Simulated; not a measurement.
**Cost against accuracy in the optics of CaF2 (Fluorite)**

How far do the settings move the optical read-outs of CaF2 (Fluorite)?

Calculated with an electronic-structure code; DFT, PBE, plane-wave PAW, default files, scalar-relativistic, independent-particle optical response without local fields.

### 1. The structure

Symmetry: Fm-3m, No. 225, cubic system. Conventional cell: a = 5.462 Å, b = 5.462 Å, c = 5.462 Å, α = 90.00°, β = 90.00°, γ = 90.00°. Nearest to Ca lie 8 F at 2.37 Å. Nearest to F lie 4 Ca at 2.37 Å. Farther neighbours and most contacts between anions are not listed.

### 2. Spectrum

The spectrum is a sum over vertical transitions between filled and empty bands at the fixed density, so many empty bands are needed.

Input file input.yaml:

```yaml
crystal:
  lattice:
    - [0.0, 2.731, 2.731]
    - [2.731, 0.0, 2.731]
    - [2.731, 2.731, 0.0]
  atoms:
    - { symbol: Ca, position: [0.0, 0.0, 0.0] }
    - { symbol: F, position: [0.75, 0.75, 0.75] }
    - { symbol: F, position: [0.25, 0.25, 0.25] }
kpoints:
  mp_grid: { grid: [8, 8, 8] }
scf:
  occupations: { method: fixed }
hamiltonian:
  xc: pbe
  pseudopotentials: { kind: paw }
output:
  optics:
    e_range: [0, 14]
    de: 0.05
    sigma: 0.1
    nscf_kmesh: { grid: [8, 8, 8] }
    bands: { spectra_wanted_up_to: 14 }
```

Started as:

```sh
$ dft run input.yaml --threads 4 --pin off --max-ram 8192MiB --backend cpu --events-out ev --progress --plain --runs-dir out
```

Numbers of over 12 decimals in the logs are rounded to 6 here.

The log of the run:

```text
[...]
Crystal: 3 atoms, lattice volume = 40.738 Å³
Basis set: ecut = 420 eV, 821 PW (Γ)
Bands: 16, of which v1, the nominal top of the filled ones, is band 12 counted from 1 (11 counted from 0)
[...]
Space group: Fm-3m (ITA 225), of the structure as read, at distance tolerance 3.4e-5 Å
k-points: 29 of 512
[...]
preconditioner: auto → none  [insulator: Δε(μ)=7.307 eV  Ē_g=18.425 eV  n_scr=14 (ndim 8)  ℏωp=27.3 eV  f_vac=0.118  ε∞_Penn≈3.2]
[...]
SCF 1 converged in 10 iterations: F = -3439.803766 eV  dr2 = 1.40e-14
[...]
SCF converged after 10 iterations
Free energy (F): -3439.803766 eV
[...]
Fermi energy:    3.326297 eV
[...]
(head of the table of spectra)
# eps_inf(xx yy zz) = 2.370591 2.370591 2.370591
# eps_inf_bands = all
# eps_inf_summed_bands(xx yy zz) = 2.222671 2.222671 2.222671
# eps_inf_completed(xx yy zz) = 2.370591 2.370591 2.370591
# k_sum = mesh_cells
# eps2_relative_error = 0.0012
# eps_inf_relative_error = 0.0039
# f_sum_n_eff(xx yy zz) = 10.673851 10.673851 10.673851 of n_electrons = 24.000000
# f_sum_n_eff_momentum_only(xx yy zz) = 9.626315 9.626315 9.626315
# n_bands = 25
# n_bands_set_by = photon_energy
# valid_up_to_ev = 21.948288
# evaluated_top_ev = 62.900000
# all_electron_strengths = true
# band_completion = completed
# lanczos_steps = 11
# wanted_up_to_ev = 14.000000
# change_inside_cells = 0.0017 (estimated)
```

Wall time 4.4 s (4 threads of Arm Neoverse V1, shared host); peak memory 0.56 GiB.

Read-outs, printed or worked out from the files:

- electronic dielectric constant ε∞, mean over x, y and z (by symmetry where fewer were run): 2.371
- absorption onset, first axis (α over 10⁴ cm⁻¹, or the direct gap if that lies higher): 7.556 eV
- main peak of Im epsilon, first axis: 10.76 eV
- least direct gap on the mesh: 7.556 eV
- bands summed: 25
- spectra valid up to: 21.95 eV
- program's estimate of the k-sum error in Im epsilon: 0.12 %
- electrons in the f-sum: 10.67

Table of Im ε, any direction by photon energy; read off at these points:

```csv
photon energy (eV),"Im ε, any direction"
7.00,0
7.50,0.0228
8.00,0.369
8.50,0.527
9.00,0.651
9.50,1.75
10.00,4.50
10.20,5.40
10.50,4.92
10.75,5.62
11.00,3.28
11.50,2.80
12.00,2.05
12.15,2.68
12.50,1.71
13.00,0.671
13.50,0.309
14.00,0.225
```

The Im ε, any direction has its highest peak at 10.8 eV. 

### 3. Scissors of 0.4 eV

The gap is opened by hand; the transitions move up and the static response falls.

input.yaml, as its differences from that of step 2:

```diff
@@ -21,2 +21,3 @@
     sigma: 0.1
+    scissors: 0.4
     nscf_kmesh: { grid: [8, 8, 8] }
```

The log of the run:

```text
[...]
Crystal: 3 atoms, lattice volume = 40.738 Å³
Basis set: ecut = 420 eV, 821 PW (Γ)
Bands: 16, of which v1, the nominal top of the filled ones, is band 12 counted from 1 (11 counted from 0)
[...]
k-points: 29 of 512
[...]
SCF 1 converged in 10 iterations: F = -3439.803766 eV  dr2 = 1.40e-14
[...]
SCF converged after 10 iterations
Free energy (F): -3439.803766 eV
[...]
Fermi energy:    3.326297 eV
[...]
(head of the table of spectra)
# eps_inf(xx yy zz) = 2.333654 2.333654 2.333654
# eps_inf_bands = all
# eps_inf_summed_bands(xx yy zz) = 2.187259 2.187259 2.187259
# eps_inf_completed(xx yy zz) = 2.333654 2.333654 2.333654
# k_sum = mesh_cells
# eps2_relative_error = 0.0012
# eps_inf_relative_error = 0.0039
# f_sum_n_eff(xx yy zz) = 10.673851 10.673851 10.673851 of n_electrons = 24.000000
# f_sum_n_eff_momentum_only(xx yy zz) = 9.626315 9.626315 9.626315
# n_bands = 25
# n_bands_set_by = photon_energy
# valid_up_to_ev = 22.348288
# evaluated_top_ev = 63.300000
# all_electron_strengths = true
# band_completion = completed
# lanczos_steps = 11
# wanted_up_to_ev = 14.000000
# change_inside_cells = 0.0017 (estimated)
```

Run time: 4.4 s. Hardware: 4 threads; peak memory 0.56 GiB.

Numbers from this step:

```
electronic dielectric constant ε∞, mean over x, y and z (by symmetry where fewer were run) : 2.334
absorption onset, first axis (α over 10⁴ cm⁻¹, or the direct gap if that lies higher)      : 7.956 eV
main peak of Im epsilon, first axis                                                        : 11.16 eV
least direct gap on the mesh                                                               : 7.956 eV
spectra valid up to                                                                        : 22.35 eV
```

The runs together. Im ε against photon energy; read off at these points:

```csv
photon energy (eV),base run,scissors of 0.4 eV
7.00,0,0
7.50,0.0228,0
8.00,0.369,0.110
8.50,0.527,0.405
9.00,0.651,0.562
9.50,1.75,0.599
10.00,4.50,2.50
10.20,5.40,4.00
10.50,4.92,5.08
10.75,5.62,4.84
11.00,3.28,4.84
11.15,2.90,5.62
11.50,2.80,2.90
12.00,2.05,2.71
12.15,2.68,2.52
12.50,1.71,2.56
13.00,0.671,1.25
13.50,0.309,0.638
14.00,0.225,0.296
```

ε∞ goes from 2.37 to 2.33, the least direct gap goes from 7.56 to 7.96 eV, the onset goes from 7.56 to 7.96 eV and the main peak goes from 10.8 to 11.2 eV, at about the same cost.

### 4. Scissors of 0.8 eV

input.yaml, as its differences from that of step 3:

```diff
@@ -21,3 +21,3 @@
     sigma: 0.1
-    scissors: 0.4
+    scissors: 0.8
     nscf_kmesh: { grid: [8, 8, 8] }
```

The log of the run:

```text
[...]
Crystal: 3 atoms, lattice volume = 40.738 Å³
Basis set: ecut = 420 eV, 821 PW (Γ)
Bands: 16, of which v1, the nominal top of the filled ones, is band 12 counted from 1 (11 counted from 0)
[...]
k-points: 29 of 512
[...]
SCF 1 converged in 10 iterations: F = -3439.803766 eV  dr2 = 1.40e-14
[...]
SCF converged after 10 iterations
Free energy (F): -3439.803766 eV
[...]
Fermi energy:    3.326297 eV
[...]
(head of the table of spectra)
# eps_inf(xx yy zz) = 2.299100 2.299100 2.299100
# eps_inf_bands = all
# eps_inf_summed_bands(xx yy zz) = 2.132817 2.132817 2.132817
# eps_inf_completed(xx yy zz) = 2.299100 2.299100 2.299100
# k_sum = mesh_cells
# eps2_relative_error = 0.0012
# eps_inf_relative_error = 0.0042
# f_sum_n_eff(xx yy zz) = 10.236415 10.236415 10.236415 of n_electrons = 24.000000
# f_sum_n_eff_momentum_only(xx yy zz) = 9.302979 9.302979 9.302979
# n_bands = 24
# n_bands_set_by = photon_energy
# valid_up_to_ev = 22.586575
# evaluated_top_ev = 62.250000
# all_electron_strengths = true
# band_completion = completed
# lanczos_steps = 12
# wanted_up_to_ev = 14.000000
# change_inside_cells = 0.0027 (estimated)
```

It took 4.4 s on 4 threads; peak memory 0.55 GiB.

Read-outs, printed or worked out from the files:

| Quantity | Value |
| --- | --- |
| electronic dielectric constant ε∞, mean over x, y and z (by symmetry where fewer were run) | 2.299 |
| absorption onset, first axis (α over 10⁴ cm⁻¹, or the direct gap if that lies higher) | 8.356 eV |
| main peak of Im epsilon, first axis | 11.56 eV |
| least direct gap on the mesh | 8.356 eV |
| bands summed | 24 |
| spectra valid up to | 22.59 eV |
| electrons in the f-sum | 10.24 |

The runs together. Table of Im ε by photon energy; read off at these points:

```csv
photon energy (eV),base run,scissors of 0.8 eV
7.00,0,0
7.50,0.0228,0
8.00,0.369,0
8.50,0.527,0.210
9.00,0.651,0.436
9.50,1.75,0.596
10.00,4.50,0.566
10.20,5.40,1.09
10.50,4.92,3.24
10.75,5.62,4.38
11.00,3.28,5.40
11.50,2.80,5.33
12.00,2.05,2.96
12.15,2.68,2.92
12.50,1.71,2.60
13.00,0.671,2.57
13.50,0.309,0.951
14.00,0.225,0.524
```

ε∞ goes from 2.37 to 2.30, the least direct gap goes from 7.56 to 8.36 eV, the onset goes from 7.56 to 8.36 eV and the main peak goes from 10.8 to 11.6 eV, at about the same cost.

### 5. Scissors of 1.2 eV

A scissors shift moves all empty bands up rigidly, as a cheap stand-in for the quasiparticle correction.

input.yaml, as its differences from that of step 4:

```diff
@@ -21,3 +21,3 @@
     sigma: 0.1
-    scissors: 0.8
+    scissors: 1.2
     nscf_kmesh: { grid: [8, 8, 8] }
```

The log of the run:

```text
[...]
Crystal: 3 atoms, lattice volume = 40.738 Å³
Basis set: ecut = 420 eV, 821 PW (Γ)
Bands: 16, of which v1, the nominal top of the filled ones, is band 12 counted from 1 (11 counted from 0)
[...]
k-points: 29 of 512
[...]
SCF 1 converged in 10 iterations: F = -3439.803766 eV  dr2 = 1.40e-14
[...]
SCF converged after 10 iterations
Free energy (F): -3439.803766 eV
[...]
Fermi energy:    3.326297 eV
[...]
(head of the table of spectra)
# eps_inf(xx yy zz) = 2.266443 2.266443 2.266443
# eps_inf_bands = all
# eps_inf_summed_bands(xx yy zz) = 2.101946 2.101946 2.101946
# eps_inf_completed(xx yy zz) = 2.266443 2.266443 2.266443
# k_sum = mesh_cells
# eps2_relative_error = 0.0012
# eps_inf_relative_error = 0.0044
# f_sum_n_eff(xx yy zz) = 10.236415 10.236415 10.236415 of n_electrons = 24.000000
# f_sum_n_eff_momentum_only(xx yy zz) = 9.302979 9.302979 9.302979
# n_bands = 24
# n_bands_set_by = photon_energy
# valid_up_to_ev = 22.986575
# evaluated_top_ev = 62.650000
# all_electron_strengths = true
# band_completion = completed
# lanczos_steps = 10
# wanted_up_to_ev = 14.000000
# change_inside_cells = 0.0017 (estimated)
```

It took 4.3 s on 4 threads; peak memory 0.55 GiB.

Read-outs, printed or worked out from the files:

| Property | Result |
| --- | --- |
| electronic dielectric constant ε∞, mean over x, y and z (by symmetry where fewer were run) | 2.266 |
| absorption onset, first axis (α over 10⁴ cm⁻¹, or the direct gap if that lies higher) | 8.756 eV |
| main peak of Im epsilon, first axis | 11.96 eV |
| least direct gap on the mesh | 8.756 eV |
| spectra valid up to | 22.99 eV |

The runs together. The Im ε by photon energy; read off at these points:

```csv
photon energy (eV),base run,scissors of 1.2 eV
7.00,0,0
7.50,0.0228,0
8.00,0.369,0
8.50,0.527,1.0e-5
9.00,0.651,0.278
9.50,1.75,0.466
10.00,4.50,0.634
10.20,5.40,0.651
10.50,4.92,0.662
10.75,5.62,2.12
11.00,3.28,4.00
11.50,2.80,4.97
12.00,2.05,5.47
12.15,2.68,3.60
12.50,1.71,2.97
13.00,0.671,2.41
13.50,0.309,2.29
14.00,0.225,0.789
```

ε∞ goes from 2.37 to 2.27, the least direct gap goes from 7.56 to 8.76 eV, the onset goes from 7.56 to 8.76 eV and the main peak goes from 10.8 to 12.0 eV, at about the same cost.

### 6. Scissors of 1.6 eV

input.yaml, as its differences from that of step 5:

```diff
@@ -21,3 +21,3 @@
     sigma: 0.1
-    scissors: 1.2
+    scissors: 1.6
     nscf_kmesh: { grid: [8, 8, 8] }
```

The log of the run:

```text
[...]
Crystal: 3 atoms, lattice volume = 40.738 Å³
Basis set: ecut = 420 eV, 821 PW (Γ)
Bands: 16, of which v1, the nominal top of the filled ones, is band 12 counted from 1 (11 counted from 0)
[...]
k-points: 29 of 512
[...]
SCF 1 converged in 10 iterations: F = -3439.803766 eV  dr2 = 1.40e-14
[...]
SCF converged after 10 iterations
Free energy (F): -3439.803766 eV
[...]
Fermi energy:    3.326297 eV
[...]
(head of the table of spectra)
# eps_inf(xx yy zz) = 2.235239 2.235239 2.235239
# eps_inf_bands = all
# eps_inf_summed_bands(xx yy zz) = 2.043272 2.043272 2.043272
# eps_inf_completed(xx yy zz) = 2.235239 2.235239 2.235239
# k_sum = mesh_cells
# eps2_relative_error = 0.0013
# eps_inf_relative_error = 0.0056
# f_sum_n_eff(xx yy zz) = 9.693800 9.693800 9.693800 of n_electrons = 24.000000
# f_sum_n_eff_momentum_only(xx yy zz) = 8.848993 8.848993 8.848993
# n_bands = 23
# n_bands_set_by = photon_energy
# valid_up_to_ev = 22.471029
# evaluated_top_ev = 61.800000
# all_electron_strengths = true
# band_completion = completed
# lanczos_steps = 9
# wanted_up_to_ev = 14.000000
# change_inside_cells = 0.0011 (estimated)
```

Run time: 4.1 s. Hardware: 4 threads; peak memory 0.55 GiB.

Read-outs, printed or worked out from the files:

- electronic dielectric constant ε∞, mean over x, y and z (by symmetry where fewer were run): 2.235
- absorption onset, first axis (α over 10⁴ cm⁻¹, or the direct gap if that lies higher): 9.156 eV
- main peak of Im epsilon, first axis: 12.36 eV
- least direct gap on the mesh: 9.156 eV
- bands summed: 23
- spectra valid up to: 22.47 eV
- program's estimate of the k-sum error in Im epsilon: 0.13 %
- electrons in the f-sum: 9.694

The runs together. Im ε against photon energy; read off at these points:

```csv
photon energy (eV),base run,scissors of 1.6 eV
7.00,0,0
7.50,0.0228,0
8.00,0.369,0
8.50,0.527,0
9.00,0.651,0.00113
9.50,1.75,0.328
10.00,4.50,0.496
10.20,5.40,0.562
10.50,4.92,0.665
10.75,5.62,0.576
11.00,3.28,1.09
11.50,2.80,4.33
12.00,2.05,4.85
12.15,2.68,4.87
12.35,2.20,5.62
12.50,1.71,4.12
13.00,0.671,2.88
13.50,0.309,2.13
14.00,0.225,2.09
```

ε∞ goes from 2.37 to 2.24, the least direct gap goes from 7.56 to 9.16 eV, the onset goes from 7.56 to 9.16 eV and the main peak goes from 10.8 to 12.4 eV, at about the same cost.

### 7. Scissors of 2 eV

input.yaml, as its differences from that of step 6:

```diff
@@ -21,3 +21,3 @@
     sigma: 0.1
-    scissors: 1.6
+    scissors: 2.0
     nscf_kmesh: { grid: [8, 8, 8] }
```

The log of the run:

```text
[...]
Crystal: 3 atoms, lattice volume = 40.738 Å³
Basis set: ecut = 420 eV, 821 PW (Γ)
Bands: 16, of which v1, the nominal top of the filled ones, is band 12 counted from 1 (11 counted from 0)
[...]
k-points: 29 of 512
[...]
SCF 1 converged in 10 iterations: F = -3439.803766 eV  dr2 = 1.40e-14
[...]
SCF converged after 10 iterations
Free energy (F): -3439.803766 eV
[...]
Fermi energy:    3.326297 eV
[...]
(head of the table of spectra)
# eps_inf(xx yy zz) = 2.206125 2.206125 2.206125
# eps_inf_bands = all
# eps_inf_summed_bands(xx yy zz) = 2.016308 2.016308 2.016308
# eps_inf_completed(xx yy zz) = 2.206125 2.206125 2.206125
# k_sum = mesh_cells
# eps2_relative_error = 0.0013
# eps_inf_relative_error = 0.0056
# f_sum_n_eff(xx yy zz) = 9.693800 9.693800 9.693800 of n_electrons = 24.000000
# f_sum_n_eff_momentum_only(xx yy zz) = 8.848993 8.848993 8.848993
# n_bands = 23
# n_bands_set_by = photon_energy
# valid_up_to_ev = 22.871029
# evaluated_top_ev = 62.200000
# all_electron_strengths = true
# band_completion = completed
# lanczos_steps = 9
# wanted_up_to_ev = 14.000000
# change_inside_cells = 0.0011 (estimated)
```

It took 4.1 s on 4 threads; peak memory 0.55 GiB; 14 s of CPU time.

This step gave:

| Item | Value |
| --- | --- |
| electronic dielectric constant ε∞, mean over x, y and z (by symmetry where fewer were run) | 2.206 |
| absorption onset, first axis (α over 10⁴ cm⁻¹, or the direct gap if that lies higher) | 9.556 eV |
| main peak of Im epsilon, first axis | 12.76 eV |
| least direct gap on the mesh | 9.556 eV |
| spectra valid up to | 22.87 eV |

The runs together. Table of Im ε by photon energy; read off at these points:

```csv
photon energy (eV),base run,scissors of 2 eV
7.00,0,0
7.50,0.0228,0
8.00,0.369,0
8.50,0.527,0
9.00,0.651,0
9.50,1.75,0.0228
10.00,4.50,0.369
10.20,5.40,0.436
10.50,4.92,0.527
10.75,5.62,0.615
11.00,3.28,0.651
11.50,2.80,1.75
12.00,2.05,4.50
12.15,2.68,5.35
12.50,1.71,4.92
12.75,0.861,5.62
13.00,0.671,3.28
13.50,0.309,2.80
14.00,0.225,2.05
```

ε∞ goes from 2.37 to 2.21, the least direct gap goes from 7.56 to 9.56 eV, the onset goes from 7.56 to 9.56 eV and the main peak goes from 10.8 to 12.8 eV, at about the same cost.

### 8. The ladder

Times are for 4 threads of Arm Neoverse V1, shared host. Results by setting:

```csv
no.,run,"absorption onset, first axis (α over 10⁴ cm⁻¹, or the direct gap if that lies higher) (eV)","electronic dielectric constant ε∞, mean over x, y and z (by symmetry where fewer were run)","main peak of Im epsilon, first axis (eV)",time,memory (GiB)
1,spectrum,7.556,2.371,10.76,4.4 s,0.56
2,scissors of 0.4 eV,7.956,2.334,11.16,4.4 s,0.56
3,scissors of 0.8 eV,8.356,2.299,11.56,4.4 s,0.55
4,scissors of 1.2 eV,8.756,2.266,11.96,4.3 s,0.55
5,scissors of 1.6 eV,9.156,2.235,12.36,4.1 s,0.55
6,scissors of 2 eV,9.556,2.206,12.76,4.1 s,0.55
```

### 9. What came out

```json
{"electronic dielectric constant ε∞, mean over x, y and z (by symmetry where fewer were run) (independent particles)": "2.37", "absorption onset, first axis (α over 10⁴ cm⁻¹, or the direct gap if that lies higher)": "7.56 eV", "main peak of Im epsilon, first axis": "10.8 eV"}
```

In words: ε∞ moves most in “scissors of 2 eV” (-7 %), “scissors of 1.6 eV” (-6 %) and “scissors of 1.2 eV” (-4 %). Absorption passes 10⁴ cm⁻¹ from the direct gap on, 7.56 eV, in the ultraviolet, so the visible is passed. Across the runs of step 8 the absorption onset, first axis (α over 10⁴ cm⁻¹, or the direct gap if that lies higher) runs from 7.56 eV (spectrum) to 9.56 eV (scissors of 2 eV). Excitons and phonon-assisted transitions are missing, and so are local fields; PBE gaps are as a rule too small, which pulls the onset down and ε∞ up. In the base run ε includes the program's bounded estimate of what the bands above those summed add.

[Logs are printed without paths, hosts, clocks, repeated set-up lines and the standing remarks that a program may print on its own settings, such as how far it seeks lower states.]

[Hosts, paths, dates, database ids (printed as entryN), source tags and the programs' standing remarks are cut or masked in the printed files.]
